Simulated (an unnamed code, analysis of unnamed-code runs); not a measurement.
## Zn_i (6-fold void) in Li2ZnCl4 (Fd-3m): charge-transition levels and formation energies

Aim: at which Fermi levels does Zn_i (6-fold void) in Li2ZnCl4 (Fd-3m) change its charge? The model is a cell of 56 host atoms with 1 Zn put in.

Method: place-levels on PBEsol runs: charge-transition levels and formation energies with image-charge correction and potential alignment at the atomic sites; PAW set soft_1, in the unnamed code.

## 1. The structure

The cell holds 57 atoms: 16 Li, 9 Zn and 32 Cl. Cell: a = 10.232 Å, b = 10.232 Å, c = 10.232 Å, α = 90.0°, β = 90.0°, γ = 90.0°. It derives from Li2ZnCl4 (space group Fd-3m). Nearest the centre at fractional (0.500, 0.500, 0.753): Zn57 at 0.00 Å, Cl26 at 2.22 Å, Cl51 at 2.22 Å, Cl29 at 2.22 Å, Cl48 at 2.22 Å, Li12 at 2.23 Å, Li1 at 2.23 Å, Zn20 at 2.52 Å.

Known beforehand: the electronic dielectric constant, 3.24, and the static one, 8.04, from a response run on this crystal (DFPT, PBEsol) at that run's own cell.

The cell's shortest repeat is 10.2 Å.

## 2. Charge states

Levels follow from differences of total energies between charge states, each relaxed by itself.

Each atom starts 0.05 Å or so off its site in a random direction: a symmetric start keeps its symmetry, and would miss off-centre moves and Jahn–Teller distortions. Forces are taken at the zone centre alone. The cell holds 1 electron fewer than the neutral one, with a uniform background that keeps it neutral on the whole. The electron count is odd, so at least one spin is unpaired; this run locks the moment at 1 μB.

The sampling was tested on the host first: at the k-points planned (1x1x1 Gamma-centred) its energy lies 0.006 eV an atom from the dense-mesh value, under the bound of 0.02 eV set for this test; that bounds the host's error, not the defect's.

One state's input; the others differ in charge, spin, start and seed, and in occupations where the table says so.

qp1_M1.relax_smeared/input.yaml

```yaml
crystal:
  lattice:
    - [10.23227833, 0.0, 0.0]
    - [0.0, 10.23227833, 0.0]
    - [0.0, 0.0, 10.23227833]
  atoms:
    - { symbol: Li, position: [0.375, 0.375, 0.625] }
    - { symbol: Li, position: [0.375, 0.875, 0.125] }
    - { symbol: Li, position: [0.875, 0.375, 0.125] }
    - { symbol: Li, position: [0.875, 0.875, 0.625] }
    - { symbol: Li, position: [0.375, 0.125, 0.875] }
    - { symbol: Li, position: [0.375, 0.625, 0.375] }
    - { symbol: Li, position: [0.875, 0.125, 0.375] }
    - { symbol: Li, position: [0.875, 0.625, 0.875] }
    - { symbol: Li, position: [0.125, 0.125, 0.625] }
    - { symbol: Li, position: [0.125, 0.625, 0.125] }
    - { symbol: Li, position: [0.625, 0.125, 0.125] }
    - { symbol: Li, position: [0.625, 0.625, 0.625] }
    - { symbol: Li, position: [0.125, 0.375, 0.875] }
    - { symbol: Li, position: [0.125, 0.875, 0.375] }
    - { symbol: Li, position: [0.625, 0.375, 0.375] }
    - { symbol: Li, position: [0.625, 0.875, 0.875] }
    - { symbol: Zn, position: [0.0, 0.0, 0.0] }
    - { symbol: Zn, position: [0.0, 0.5, 0.5] }
    - { symbol: Zn, position: [0.5, 0.0, 0.5] }
    - { symbol: Zn, position: [0.5, 0.5, 0.0] }
    - { symbol: Zn, position: [0.25, 0.25, 0.25] }
    - { symbol: Zn, position: [0.25, 0.75, 0.75] }
    - { symbol: Zn, position: [0.75, 0.25, 0.75] }
    - { symbol: Zn, position: [0.75, 0.75, 0.25] }
    - { symbol: Cl, position: [0.37837204, 0.12162796, 0.12162796] }
    - { symbol: Cl, position: [0.37837204, 0.62162796, 0.62162796] }
    - { symbol: Cl, position: [0.87837204, 0.12162796, 0.62162796] }
    - { symbol: Cl, position: [0.87837204, 0.62162796, 0.12162796] }
    - { symbol: Cl, position: [0.37162796, 0.37162796, 0.87162796] }
    - { symbol: Cl, position: [0.37162796, 0.87162796, 0.37162796] }
    - { symbol: Cl, position: [0.87162796, 0.37162796, 0.37162796] }
    - { symbol: Cl, position: [0.87162796, 0.87162796, 0.87162796] }
    - { symbol: Cl, position: [0.37837204, 0.37837204, 0.37837204] }
    - { symbol: Cl, position: [0.37837204, 0.87837204, 0.87837204] }
    - { symbol: Cl, position: [0.87837204, 0.37837204, 0.87837204] }
    - { symbol: Cl, position: [0.87837204, 0.87837204, 0.37837204] }
    - { symbol: Cl, position: [0.37162796, 0.12837204, 0.62837204] }
    - { symbol: Cl, position: [0.37162796, 0.62837204, 0.12837204] }
    - { symbol: Cl, position: [0.87162796, 0.12837204, 0.12837204] }
    - { symbol: Cl, position: [0.87162796, 0.62837204, 0.62837204] }
    - { symbol: Cl, position: [0.12837204, 0.37162796, 0.62837204] }
    - { symbol: Cl, position: [0.12837204, 0.87162796, 0.12837204] }
    - { symbol: Cl, position: [0.62837204, 0.37162796, 0.12837204] }
    - { symbol: Cl, position: [0.62837204, 0.87162796, 0.62837204] }
    - { symbol: Cl, position: [0.12837204, 0.12837204, 0.87162796] }
    - { symbol: Cl, position: [0.12837204, 0.62837204, 0.37162796] }
    - { symbol: Cl, position: [0.62837204, 0.12837204, 0.37162796] }
    - { symbol: Cl, position: [0.62837204, 0.62837204, 0.87162796] }
    - { symbol: Cl, position: [0.12162796, 0.37837204, 0.12162796] }
    - { symbol: Cl, position: [0.12162796, 0.87837204, 0.62162796] }
    - { symbol: Cl, position: [0.62162796, 0.37837204, 0.62162796] }
    - { symbol: Cl, position: [0.62162796, 0.87837204, 0.12162796] }
    - { symbol: Cl, position: [0.12162796, 0.12162796, 0.37837204] }
    - { symbol: Cl, position: [0.12162796, 0.62162796, 0.87837204] }
    - { symbol: Cl, position: [0.62162796, 0.12162796, 0.87837204] }
    - { symbol: Cl, position: [0.62162796, 0.62162796, 0.37837204] }
  supercell: [1, 1, 1]
  defects: [{ interstitial: { symbol: Zn, position: [0.5, 0.5, 0.753276] } }]
total_charge: 1
basis:
  ecutwfc: 420
  xc_grid: 2
hamiltonian:
  xc: pbesol
  pseudopotentials: { kind: paw, paw: { folder: soft_1 }, xc_functional: pbe }
kpoints:
  mp_grid: { grid: [1, 1, 1] }
magnetization:
  spin_polarized: true
  initial_magnetization: 1
  spin_locking: { lock_magnetization: hard }
scf:
  occupations: { method: fermi_dirac, width: 0.01 }
  max_iter: 80
output:
  forces: true
  charged_corrections: { epsilon: 3.24, static_epsilon: 8.04 }
relax:
  f_tol: 0.01
  max_steps: 80
  random_displacement: { amplitude: 0.05, seed: 5662 }
checkpoint:
  write: "../qp1_M1.relax_smeared.run"
  compress: false
  write_wavefunctions: true
  write_every: 100000
```

The run is started by

```console
$ dft run input.yaml --threads 4 --pin off --max-ram 7536MiB --backend cpu --events-out ev --progress --plain --runs-dir out
```

The run of this state that the levels use, under PBEsol:

qp1_M1.point/input.yaml

```yaml
crystal:
  checkpoint: "../qp1_M1.relax_smeared.run"
  host: checkpoint
total_charge: 1
basis:
  ecutwfc: 420
  xc_grid: 2
hamiltonian:
  xc: pbesol
  pseudopotentials: { kind: paw, paw: { folder: soft_1 }, xc_functional: pbe }
kpoints:
  mp_grid: { grid: [1, 1, 1] }
magnetization:
  spin_polarized: true
  initial_magnetization: 1
  spin_locking: { lock_magnetization: hard }
scf:
  occupations: { method: fermi_dirac, width: 0.01 }
  max_iter: 80
output:
  forces: true
  eigenvalues: true
  charged_corrections:
    epsilon: 3.24
    static_epsilon: 8.04
    defect_position: [0.5, 0.5, 0.753276]
  eigenstates: { localisation: true }
  populations: true
  efg: {}
  band_densities: [{ bands: [v1, v1] }, { bands: [c1, c1] }]
  write_density: true
  write_potential: true
  volumetric_format: npy
checkpoint:
  read: "../qp1_M1.relax_smeared.run"
  write: "../qp1_M1.point.run"
  compress: false
  write_wavefunctions: false
  write_every: 100000
```

Relaxations under PBEsol at the zone centre alone; times on 4 threads of Arm Neoverse V1, shared host:

```csv
charge,moment (μB),occupations,outcome,steps,largest displacement against the far atoms (Å),time
0,0,fermi-dirac,converged,12,0.71,82 s
+1,1,fermi-dirac,converged,10,0.53,2.2 min
```

Single points under PBEsol at the zone centre alone; times on 4 threads of Arm Neoverse V1, shared host:

```csv
charge,moment (μB),occupations,outcome,time
0,0,fermi-dirac,converged,6.8 s
+1,1,fermi-dirac,converged,20 s
```

Distances (Å) from Zn57 to the nearest atoms after relaxation with PBEsol:

```csv
charge,moment (μB),1.,2.,3.,4.,5.,6.
0,0,Zn 2.26,Cl 2.45,Cl 2.45,Cl 2.48,Cl 2.48,Li 3.13
+1,1,Cl 2.32,Cl 2.32,Cl 2.36,Cl 2.36,Zn 2.45,Li 3.02
```

## 3. Placing the levels, PBEsol

A charged cell interacts with its images and the background, and its potential has another zero than the host's. place-levels removes the first by a point-charge model, screened by the static dielectric constant since the ions have relaxed around the charge, and the second by comparing potentials at atoms far from the defect.

The host is a run of the defect-free crystal in the same cutoffs, grids and k-points, so that basis and sampling errors cancel in part in the differences. Its band edges come from a run of the primitive cell that searches the zone for them. Chemical potentials are energies per atom of Zn (hcp), run with the same functional and cutoff.

levels.point.yaml

```yaml
host:
  run: host.point.run
  levels_from: { run: edges.point.run }
states: [q0.point.run, qp1_M1.point.run]
geometry_from:
  q0.point.run: q0.relax_smeared.run
  qp1_M1.point.run: qp1_M1.relax_smeared.run
  host.point.run: host.relax.run
chemical_potentials:
  Zn:
    energy: -3280.905506
    dataset: "<sha256 of the dataset>"
epsilon: 3.24
static_epsilon: 8.04
vertical:
  - { from: qp1_M1.point.run, to: qp1_M1.point_neutral.run }
```

The run is started by

```console
$ dft place-levels levels.point.yaml -- --threads 4 --pin off --max-ram 7536MiB
```

Numbers of over 12 decimals in the logs are rounded to 6 here.

The log of the run:

```text
[... repeated set-up lines and file paths are left out, and long positions are rounded to six places ...]
(+1/0) 2.376 eV above the valence edge, 1.817 eV under the conduction edge
formation energy of charge +1: -0.034 eV with the Fermi level at the valence edge
formation energy of charge 0: +2.342 eV with the Fermi level at the valence edge
vertical +1 to 0: no energy, since no alignment is typed
  the change from vertical[0].from (qp1_M1.point.run) to vertical[0].to (qp1_M1.point_neutral.run): by its spins about the atoms it stands at 0.501 0.500 0.924, with an rms radius of about 2.8 Å (1.6 1.6 1.7 Å across the planes of the cell's vectors); [...]
  edges by pbesol of host.levels_from (edges.point.run), its mesh sampled to repeats of 36.18 Å (the valence edge -0.009 eV and the conduction edge -0.003 eV from those of the host's own run), gap 4.193 eV; the host is sampled to repeats of 10.23 Å
  the defect's cells are sampled to repeats of 10.23 Å, like sampling
  charge +1: -66809.4758 eV with its correction of +0.460 eV, at epsilon 8.04, aligned at sites: +0.2112 eV, mean over 29 atomic sites at or beyond 5.12 Å from the defect at [0.5000, 0.5000, 0.7533], with +0.000000 for the charge's moments and without [...]
  charge 0: +0.000 eV for its dipole among its images, +0.000 omitted
  of states[1] (qp1_M1.point.run): its only k-point is the zone centre, where a defect's energies can be off by tenths of an eV or more: see "From the zone centre to a mesh" in the quickstart; [...]
  of states[0] (q0.point.run): its only k-point is the zone centre, where a defect's energies can be off by tenths of an eV or more: see "From the zone centre to a mesh" in the quickstart; [...]
  of vertical[0].from (qp1_M1.point.run): its only k-point is the zone centre, where a defect's energies can be off by tenths of an eV or more: see "From the zone centre to a mesh" in the quickstart; [...]
  of vertical[0].to (qp1_M1.point_neutral.run): its only k-point is the zone centre, where a defect's energies can be off by tenths of an eV or more: see "From the zone centre to a mesh" in the quickstart; [...]
```

The job ended after 0.24 s (4 threads of Arm Neoverse V1, shared host).

Levels between the charges placed, in eV above the valence top:

```csv
,gap (eV),(+1/0)
PBEsol,4.19,2.38
```

Corrections by state:

```csv
charge,moment (μB),image terms and alignment (eV),band filling (eV),ε used,"over the lowest of its charge, as the program ranks them, band filling apart (eV)"
+1,1.0,0.460,-,8.04,0.000
0,0.0,0.000,-,-,0.000
```

The charged structures listed were also run neutral, and place-levels reads from each pair, by the potential or the spins, how wide the charge is by which they differ; that can be the carrier of either run.

```csv
charge,rms radius (Å),spread where it is widest against the cell (Å),wide from (Å),reading
+1,2.8,1.67,1.77,narrow
```

The neutral runs of these pairs need not share the spin of the lowest neutral state, and very wide values only mean spread over the cell.

From the program's caveats on the states, each cut to its opening words:

- charge +1 (1 μB), 0: its only k-point is the zone centre, where a defect's energies can be off by tenths of an eV or more
- charge +1 (1 μB): its alignment with the host at atomic sites is doubtful: the mean over the far sites moves by +0.0588 eV from their farther parts to their nearer, more than [...]
- charge +1 (1 μB): its displacements don't fall off away from the defect: farther atoms stand 0.033 Å off the host's places
- charge 0: its alignment with the host at atomic sites is doubtful: the mean over the far sites moves by +0.0860 eV from their farther parts to their nearer, more than [...]
- charge 0: its displacements don't fall off away from the defect: farther atoms stand 0.048 Å off the host's places

Chemical potentials of the elements' reference phases, run alike. Formation energies (elemental references), with the Fermi level at the valence top and at the conduction bottom (gap 4.19 eV):

```csv
charge,at valence top (eV),at conduction bottom (eV),correction included (eV)
+1,-0.03,4.16,0.46
0,2.34,2.34,0.00
```

Fermi level (eV), lowest formation energy (eV) and a bar from the least value:
```
     0.00      -0.03 
     0.38       0.35 #####
     0.76       0.73 ##########
     1.14       1.11 ##############
     1.52       1.49 ###################
     1.90       1.87 ########################
     2.29       2.25 #############################
     2.67       2.34 ##############################
     3.05       2.34 ##############################
     3.43       2.34 ##############################
     3.81       2.34 ##############################
     4.19       2.34 ##############################
```

## 4. Results

| Quantity | Value |
| --- | --- |
| gap of the host | 4.19 eV (PBEsol) |
| level (plus 1/0) | 2.38 eV above the valence top |
| lowest of the charges placed, just above the valence top (0.02 eV) | +1 |
| lowest of the charges placed, just below the conduction bottom (0.02 eV) | 0 |
| lowest formation energy at mid-gap of the charges run, elemental references | 2.06 eV |

**Reading.** Of the charges placed (0 and +1), the lowest changes at 2.38 eV (+1/0) above the valence top, in a gap of 4.19 eV. Charges above +1 and below 0 were not placed, so these runs say nothing of levels that involve them. States placed: +1 at 1 μB; 0 at 0 μB. Other spin states or structures, where not listed, weren't placed. The program doubts the alignment of potentials for at least one state, a sign that the cell is small. What this leaves open: sampling at the zone centre alone can move energies of charged and open-shell states by tenths of an eV or more in cells of this size; PBEsol makes the gap too small and tends to spread out bound carriers; where a gas molecule sets a chemical potential or the host's formation energy, its binding is uncorrected.

[Logs are printed without paths, hosts, clocks, repeated set-up lines and the standing remarks that a program may print on its own settings, such as how far it seeks lower states.]

[Hosts, paths, dates, database ids (printed as entryN), source tags and the programs' standing remarks are cut or masked in the printed files.]

[Where a table of states has a column of steps, it counts the stored structures, which are thinned; the runs took as many ionic steps or more.]

[A defect's name tells the site on which it was built; relaxed atoms can leave that site.]

[For some hosts the program warned that the k-mesh of the response run may be too coarse for force constants and the static dielectric constant; such warnings are not shown here.]
